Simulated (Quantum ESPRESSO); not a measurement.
## Li2O (Fm-3m): phonons by level of theory

How much do the vibrations of Li2O (Fm-3m) move from one level of theory to another?

Method: DFT LDA, scalar-relativistic, plane waves, PseudoDojo norm-conserving pseudopotentials, in Quantum ESPRESSO 7.5.

Experimental background.

“Metastable Cation-Disordered Niobium Tungsten Oxides as Li-ion Battery Anode Materials” (2023, arxiv:2306.08735) reports for Li2O, antifluorite, by Raman spectroscopy (reference compound, spectrum in the supplementary information): Raman mode (T2g) about 520 cm⁻¹ [reference compound quoted in passing for comparison; spectrum shown only in the …].

## Step 1: The starting structure

The structure is cubic, space group Fm-3m (No. 225). Conventional cell: a = 4.610 Å, b = 4.610 Å, c = 4.610 Å, α = 90.00°, β = 90.00°, γ = 90.00°. Nearest to Li lie 4 O at 2.00 Å. Nearest to O lie 8 Li at 2.00 Å. Farther neighbours and most contacts between anions are not listed.

Structure file:

```cif
data_structure
_symmetry_space_group_name_H-M 'Fm-3m'
_symmetry_Int_Tables_number 225
_cell_length_a 4.6100
_cell_length_b 4.6100
_cell_length_c 4.6100
_cell_angle_alpha 90.000
_cell_angle_beta 90.000
_cell_angle_gamma 90.000
_cell_volume 97.97
loop_
_atom_site_label
_atom_site_type_symbol
_atom_site_symmetry_multiplicity
_atom_site_Wyckoff_symbol
_atom_site_fract_x
_atom_site_fract_y
_atom_site_fract_z
_atom_site_occupancy
Li1 Li 8 c 0.75000 0.25000 0.75000 1
O1 O 4 a 0.00000 0.00000 0.00000 1
```

## Step 2: A probe with smearing

Before anything dear is run, a loose run with smearing shows whether this is a metal and how far the cell is from rest.

probe.in

```
 &control
    calculation='scf',
    prefix='x',
    outdir='./tmp',
    pseudo_dir='./pseudo',
    tprnfor=.true.,
    tstress=.true.,
    verbosity='high',
 /
 &system
    ibrav=2,
    celldm(1)=8.71163743,
    nat=3,
    ntyp=2,
    ecutwfc=84.0,
    occupations='smearing',
    smearing='gaussian',
    degauss=0.01,
 /
 &electrons
    conv_thr=1.0d-07,
    mixing_beta=0.7,
    electron_maxstep=100,
 /
ATOMIC_SPECIES
 Li      6.9400  Li.upf
 O      15.9990  O.upf
ATOMIC_POSITIONS crystal
 Li     0.750000000   0.750000000   0.750000000
 Li     0.250000000   0.250000000   0.250000000
 O      0.000000000   0.000000000   0.000000000
K_POINTS automatic
 6 6 6 0 0 0
```

Started as:

```sh
> OMP_NUM_THREADS=1 mpirun -n 4 pw.x -nk 4 -in probe.in > probe.out
```

Log:

```text
[banners, grids, parts of the stress and lines that vanish by symmetry left out]
Program PWSCF v.7.5
     bravais-lattice index     =            2
     lattice parameter (alat)  =       8.7116  a.u.
[...]
kinetic-energy cutoff     =      84.0000  Ry
     charge density cutoff     =     336.0000  Ry
     scf convergence threshold =      1.0E-07
[...]
Exchange-correlation= SLA  PW   NOGX NOGC
                           (   1   4   0   0   0   0   0)
[...]
48 Sym. Ops., with inversion, found
[...]
(     0          1          0      )
                  (     0          0          1      )
[...]
(  0.0000000  1.0000000  0.0000000 )
                  (  0.0000000  0.0000000  1.0000000 )
[...]
(     1          0         -1      )
                  (     0          0         -1      )
[...]
(     0          1         -1      )
                  (     0          1          0      )
[...]
( -1.0000000  0.0000000  0.0000000 )
                  (  0.0000000  1.0000000  0.0000000 )
[...]
number of k points=    16  Gaussian smearing, width (Ry)=  0.0100
[...]
End of self-consistent calculation
[...]
the Fermi energy is     3.6563 ev
!    total energy              =     -61.75119427 Ry
[...]
convergence has been achieved in   7 iterations
[...]
atom    1 type  1   force =     0.00000000    0.00000000   -0.00000000
     atom    2 type  1   force =     0.00000000    0.00000000    0.00000000
     atom    3 type  2   force =    -0.00000000   -0.00000000    0.00000000
[...]
Total force =     0.000000     Total SCF correction =     0.000000
[...]
total   stress  (Ry/bohr**3)                   (kbar)     P=      -63.88
[...]
XML data file, charge density, pseudopotentials, collected wavefunctions

   JOB DONE.
```

Wall time 1.6 s (4 MPI ranks of Arm Neoverse V2, shared host).

This step gave:

```yaml
volume_per_atom: 8.164 Å³
pressure: -6.388 GPa
gap_on_the_k_mesh: 4.840 eV
```

A gap of 4.8 eV opens on this mesh, so the crystal is taken as an insulator; the start stands at -6.4 GPa.

## Step 3: Relaxing the cell and atoms

The relaxation runs at a cutoff a fifth above that of the response, since stress converges more slowly with the basis than frequencies do. Forces and stress are brought to rest with tight thresholds.

relax.in

```
 &control
    calculation='vc-relax',
    prefix='x',
    outdir='./tmp',
    pseudo_dir='./pseudo',
    tprnfor=.true.,
    tstress=.true.,
    forc_conv_thr=2.0d-05,
    etot_conv_thr=1.0d-07,
    nstep=40,
 /
 &system
    ibrav=2,
    celldm(1)=8.71163743,
    nat=3,
    ntyp=2,
    ecutwfc=101,
    occupations='fixed',
    nbnd=8,
 /
 &electrons
    conv_thr=1.0d-11,
    mixing_beta=0.7,
    electron_maxstep=100,
 /
 &ions
 /
 &cell
    press_conv_thr=0.2,
 /
ATOMIC_SPECIES
 Li      6.9400  Li.upf
 O      15.9990  O.upf
ATOMIC_POSITIONS crystal
 Li     0.750000000   0.750000000   0.750000000
 Li     0.250000000   0.250000000   0.250000000
 O      0.000000000   0.000000000   0.000000000
K_POINTS automatic
 8 8 8 0 0 0
```

Started as:

```sh
> OMP_NUM_THREADS=1 mpirun -n 4 pw.x -nk 4 -in relax.in > relax.out
```

Log:

```text
[banners, grids, parts of the stress and lines that vanish by symmetry left out]
[banner, memory and clock lines left out]
Program PWSCF v.7.5

[...]
kinetic-energy cutoff     =     101.0000  Ry
     charge density cutoff     =     404.0000  Ry
     scf convergence threshold =      1.0E-11
[...]
energy convergence thresh.=      1.0E-07
     force convergence thresh. =      2.0E-05
     press convergence thresh. =      2.0E-01
     Exchange-correlation= SLA  PW   NOGX NOGC
                           (   1   4   0   0   0   0   0)
[...]
48 Sym. Ops., with inversion, found
[...]
number of k points=    29
[...]
End of self-consistent calculation
[...]
highest occupied, lowest unoccupied level (ev):     2.4691    7.3098
!    total energy              =     -61.75122325 Ry
[...]
convergence has been achieved in  11 iterations
[...]
atom    1 type  1   force =     0.00000000    0.00000000    0.00000000
     atom    2 type  1   force =     0.00000000    0.00000000    0.00000000
     atom    3 type  2   force =     0.00000000    0.00000000    0.00000000
     Total force =     0.000000     Total SCF correction =     0.000000
[...]
total   stress  (Ry/bohr**3)                   (kbar)     P=      -63.35
[...]
number of bfgs steps    =   0
[...]
CELL_PARAMETERS (alat=  8.71163743)
[...]
ATOMIC_POSITIONS (crystal)
Li               0.7500000000        0.7500000000        0.7500000000
Li               0.2500000000        0.2500000000        0.2500000000
O                0.0000000000        0.0000000000        0.0000000000
[...]
New effective cutoffs (rho, wfc):  412.50  103.19
[...]
End of self-consistent calculation
[...]
highest occupied, lowest unoccupied level (ev):     2.6910    7.5915
!    total energy              =     -61.75308244 Ry
[...]
convergence has been achieved in   6 iterations
[...]
atom    1 type  1   force =    -0.00000000    0.00000000   -0.00000000
     atom    2 type  1   force =     0.00000000   -0.00000000    0.00000000
     atom    3 type  2   force =     0.00000000    0.00000000    0.00000000
     Total force =     0.000000     Total SCF correction =     0.000000
[...]
total   stress  (Ry/bohr**3)                   (kbar)     P=      -39.55
[...]
number of bfgs steps    =   1
[...]
CELL_PARAMETERS (alat=  8.71163743)
[...]
ATOMIC_POSITIONS (crystal)
Li               0.7500000000        0.7500000000        0.7500000000
[...]
New effective cutoffs (rho, wfc):  426.31  106.65
[...]
End of self-consistent calculation
[...]
highest occupied, lowest unoccupied level (ev):     3.0449    8.0351
!    total energy              =     -61.75407928 Ry
[...]
convergence has been achieved in   8 iterations
[...]
atom    1 type  1   force =    -0.00000000    0.00000000    0.00000000
     atom    2 type  1   force =     0.00000000    0.00000000   -0.00000000
     atom    3 type  2   force =    -0.00000000   -0.00000000   -0.00000000
     Total force =     0.000000     Total SCF correction =     0.000000
[...]
total   stress  (Ry/bohr**3)                   (kbar)     P=        3.28
[...]
number of bfgs steps    =   2
[...]
CELL_PARAMETERS (alat=  8.71163743)
[...]
ATOMIC_POSITIONS (crystal)
[...]
New effective cutoffs (rho, wfc):  425.25  106.38
[...]
End of self-consistent calculation
[...]
highest occupied, lowest unoccupied level (ev):     3.0177    8.0012
!    total energy              =     -61.75408512 Ry
[...]
convergence has been achieved in   5 iterations
[...]
atom    1 type  1   force =     0.00000000    0.00000000   -0.00000000
     atom    2 type  1   force =     0.00000000    0.00000000    0.00000000
     atom    3 type  2   force =     0.00000000    0.00000000   -0.00000000
     Total force =     0.000000     Total SCF correction =     0.000000
[...]
total   stress  (Ry/bohr**3)                   (kbar)     P=       -0.23
[...]
number of bfgs steps    =   3
[...]
CELL_PARAMETERS (alat=  8.71163743)
[...]
ATOMIC_POSITIONS (crystal)
[...]
New effective cutoffs (rho, wfc):  425.32  106.40
[...]
End of self-consistent calculation
[...]
highest occupied, lowest unoccupied level (ev):     3.0195    8.0034
!    total energy              =     -61.75408515 Ry
[...]
convergence has been achieved in   4 iterations
[...]
atom    1 type  1   force =     0.00000000   -0.00000000   -0.00000000
     atom    2 type  1   force =     0.00000000    0.00000000   -0.00000000
     atom    3 type  2   force =     0.00000000    0.00000000    0.00000000
     Total force =     0.000000     Total SCF correction =     0.000000
[...]
total   stress  (Ry/bohr**3)                   (kbar)     P=       -0.00
[...]
bfgs converged in   5 scf cycles and   4 bfgs steps
[...]
End of BFGS Geometry Optimization
     Final enthalpy           =     -61.7540851516 Ry
     File ./tmp/x.bfgs deleted, as requested
[...]
CELL_PARAMETERS (alat=  8.71163743)
[...]
ATOMIC_POSITIONS (crystal)
[...]
Li               0.2500000000        0.2500000000        0.2500000000
O               -0.0000000000        0.0000000000       -0.0000000000
[...]
Final scf calculation at the relaxed structure.
[...]
kinetic-energy cutoff     =     101.0000  Ry
     charge density cutoff     =     404.0000  Ry
     scf convergence threshold =      1.0E-13
[...]
press convergence thresh. =      2.0E-01
     Exchange-correlation= SLA  PW   NOGX NOGC
                           (   1   4   0   0   0   0   0)
[...]
48 Sym. Ops., with inversion, found
[...]
number of k points=    29
[...]
End of self-consistent calculation
[...]
highest occupied, lowest unoccupied level (ev):     3.0195    8.0034
!    total energy              =     -61.75408279 Ry
[...]
convergence has been achieved in  13 iterations
[...]
atom    1 type  1   force =     0.00000000    0.00000000    0.00000000
     atom    2 type  1   force =     0.00000000    0.00000000    0.00000000
     atom    3 type  2   force =     0.00000000   -0.00000000    0.00000000
     Total force =     0.000000     Total SCF correction =     0.000000
[...]
total   stress  (Ry/bohr**3)                   (kbar)     P=       -0.01
[...]
XML data file, charge density, pseudopotentials, collected wavefunctions
```

The job ended after 13 s (4 MPI ranks).

Relaxation path:

```
step  energy less that of the first step (eV)  largest force (eV/Å)  pressure (GPa)  volume (Å³)
   1                                   0.0000                0.0000           -6.33        24.49
   2                                  -0.0253                0.0000           -3.95        23.71
   3                                  -0.0389                0.0000            0.33        22.57
   4                                  -0.0389                0.0000           -0.02        22.65
   5                                  -0.0389                0.0000            0.00        22.65
   6                                  -0.0389                0.0000            0.00        22.65
```

```
conventional cell, symmetrised  before  after  change
                         a (Å)   4.610  4.491  -2.6 %
                         b (Å)   4.610  4.491  -2.6 %
                         c (Å)   4.610  4.491  -2.6 %
              volume (Å³/atom)    8.16   7.55  -7.5 %
```

Final coordinates:

```cif
data_structure
_symmetry_space_group_name_H-M 'P 1'
_symmetry_Int_Tables_number 1
_cell_length_a 3.1757
_cell_length_b 3.1757
_cell_length_c 3.1757
_cell_angle_alpha 60.000
_cell_angle_beta 60.000
_cell_angle_gamma 60.000
_cell_volume 22.65
loop_
_atom_site_label
_atom_site_type_symbol
_atom_site_fract_x
_atom_site_fract_y
_atom_site_fract_z
_atom_site_occupancy
Li1 Li 0.75000 0.75000 0.75000 1
Li2 Li 0.25000 0.25000 0.25000 1
O3 O 0.00000 0.00000 0.00000 1
```

The last row of the table of steps is pw.x's closing run on a basis chosen anew for the final cell, so its energy can jump.

Read from the output:

* volume per atom: 7.549 Å³
* pressure: -0.001 GPa
* gap on the k-mesh: 4.984 eV

The volume changes by -7.5 % from the cell with which this run began.

## Step 4: Self-consistent run for the response

The response is built on this ground state, so it is converged far tighter than an energy would need. With a gap, occupations are fixed, which also allows the response to an electric field.

scf.in

```
 &control
    calculation='scf',
    prefix='x',
    outdir='./tmp',
    pseudo_dir='./pseudo',
    tprnfor=.true.,
    tstress=.true.,
 /
 &system
    ibrav=2,
    celldm(1)=8.48694095,
    nat=3,
    ntyp=2,
    ecutwfc=84.0,
    occupations='fixed',
    nbnd=8,
 /
 &electrons
    conv_thr=1.0d-12,
    mixing_beta=0.7,
    electron_maxstep=100,
 /
ATOMIC_SPECIES
 Li      6.9400  Li.upf
 O      15.9990  O.upf
ATOMIC_POSITIONS crystal
 Li     0.750000000   0.750000000   0.750000000
 Li     0.250000000   0.250000000   0.250000000
 O      0.000000000   0.000000000   0.000000000
K_POINTS automatic
 8 8 8 0 0 0
```

Started as:

```sh
> OMP_NUM_THREADS=1 mpirun -n 4 pw.x -nk 4 -in scf.in > scf.out
```

Log:

```text
[banners, grids, parts of the stress and lines that vanish by symmetry left out]
[banner, memory and clock lines left out]
Program PWSCF v.7.5

[...]
kinetic-energy cutoff     =      84.0000  Ry
     charge density cutoff     =     336.0000  Ry
     scf convergence threshold =      1.0E-12
[...]
Exchange-correlation= SLA  PW   NOGX NOGC
                           (   1   4   0   0   0   0   0)
[...]
48 Sym. Ops., with inversion, found
[...]
number of k points=    29
[...]
End of self-consistent calculation
[...]
highest occupied, lowest unoccupied level (ev):     3.0195    8.0034
!    total energy              =     -61.75405748 Ry
[...]
convergence has been achieved in  12 iterations
[...]
atom    1 type  1   force =     0.00000000    0.00000000   -0.00000000
     atom    2 type  1   force =     0.00000000    0.00000000    0.00000000
     atom    3 type  2   force =     0.00000000    0.00000000    0.00000000
     Total force =     0.000000     Total SCF correction =     0.000000
[...]
total   stress  (Ry/bohr**3)                   (kbar)     P=       -0.32
[...]
XML data file, charge density, pseudopotentials, collected wavefunctions
```

Run time: 2.8 s. Hardware: 4 MPI ranks.

Read from the output:

- pressure: -0.032 GPa

The cell stands at -0.032 GPa, close enough for phonons.

[end of part 1 of 5]

[Host names and launcher messages were left out of these logs when they were recorded.]

[Logs are printed without paths, hosts, clocks, repeated set-up lines and the standing remarks that a program may print on its own settings, such as how far it seeks lower states.]

[Hosts, paths, dates, database ids (printed as entryN), source tags and the programs' standing remarks are cut or masked in the printed files.]
